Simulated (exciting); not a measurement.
The Mg K edge of atom 1 in MgF2, space group Pa-3, with 6 F at 1.95 Å (distorted octahedral, site symmetry -3), was computed at 2 levels: exchange and screened direct term (singlet BSE) and independent particles. Common settings: exciting, all-electron LAPW+lo, LDA, 3×3×3 shifted k points, 37 conduction bands, |G+q| up to 3 bohr⁻¹, full RPA screening with nempty = 68, Lorentzian half width 0.45 eV.

Energy from the Kohn–Sham onset, core level to the lowest empty state found on the meshes used; all runs on one relative scale:

```csv
E (eV),run 1,run 2
-4.5,0.06,0.01
-4.0,0.07,0.02
-3.5,0.09,0.02
-3.0,0.11,0.02
-2.5,0.14,0.02
-2.0,0.20,0.02
-1.5,0.30,0.03
-1.0,0.56,0.03
-0.5,1.16,0.03
0.0,1.96,0.04
0.5,2.46,0.05
1.0,2.37,0.07
1.5,2.45,0.09
2.0,2.17,0.12
2.5,2.06,0.16
3.0,1.98,0.23
3.5,1.72,0.30
4.0,1.56,0.40
4.5,1.63,0.52
5.0,1.62,0.76
5.5,1.82,0.93
6.0,1.71,1.11
6.5,1.30,1.24
7.0,1.25,1.21
7.5,1.46,1.08
8.0,1.41,1.12
8.5,1.33,1.12
9.0,1.18,1.06
9.5,1.09,1.14
10.0,0.83,1.21
10.5,0.68,1.30
11.0,0.59,1.50
11.5,0.51,2.04
12.0,0.44,2.33
12.5,0.43,2.91
13.0,0.52,2.88
13.5,0.59,2.18
14.0,0.43,1.48
14.5,0.35,1.28
15.0,0.35,1.41
15.5,0.39,1.40
16.0,0.48,1.06
16.5,0.50,0.84
17.0,0.44,0.77
```

**Question.** Which run is which, and why?

Run 1: exchange and screened direct term (singlet BSE); highest local maximum in the window at 1.4 eV. Run 2: independent particles; highest local maximum in the window at 12.6 eV. The attractive direct term pulls weight down: the curves pass 0.37 at -1.3 and 3.9 eV in the order of the runs. Fine structure above the first lines is partly noise of the 27-point mesh.

Measured cost of this study's runs, whether or not they are used above (exciting, LDA, LAPW, MgF2, 12 atoms, k-mesh 3×3×3), on shared hosts:

| run | empty bands | hardware | runs | wall time |
| --- | --- | --- | --- | --- |
| SCF | – | 2 MPI ranks of Arm Neoverse V2 | 2 | 1.7 to 1.9 min each |
| core-level BSE | 37 | 2 MPI ranks of Arm Neoverse V2 | 1 | 26 min |
| independent-particle core spectrum, from stored matrix elements | 37 | 2 threads of Arm Neoverse V2 | 1 | 1.5 s |

Each time is that of one step. Some steps read the files of earlier runs, which need not all be listed here.

[Banner, clock and machine lines of the logs are left out without a mark of their own.]

[Logs are printed without paths, hosts, clocks, repeated set-up lines and the standing remarks that a program may print on its own settings, such as how far it seeks lower states.]

[Hosts, paths, dates, database ids (printed as entryN), source tags and the programs' standing remarks are cut or masked in the printed files.]
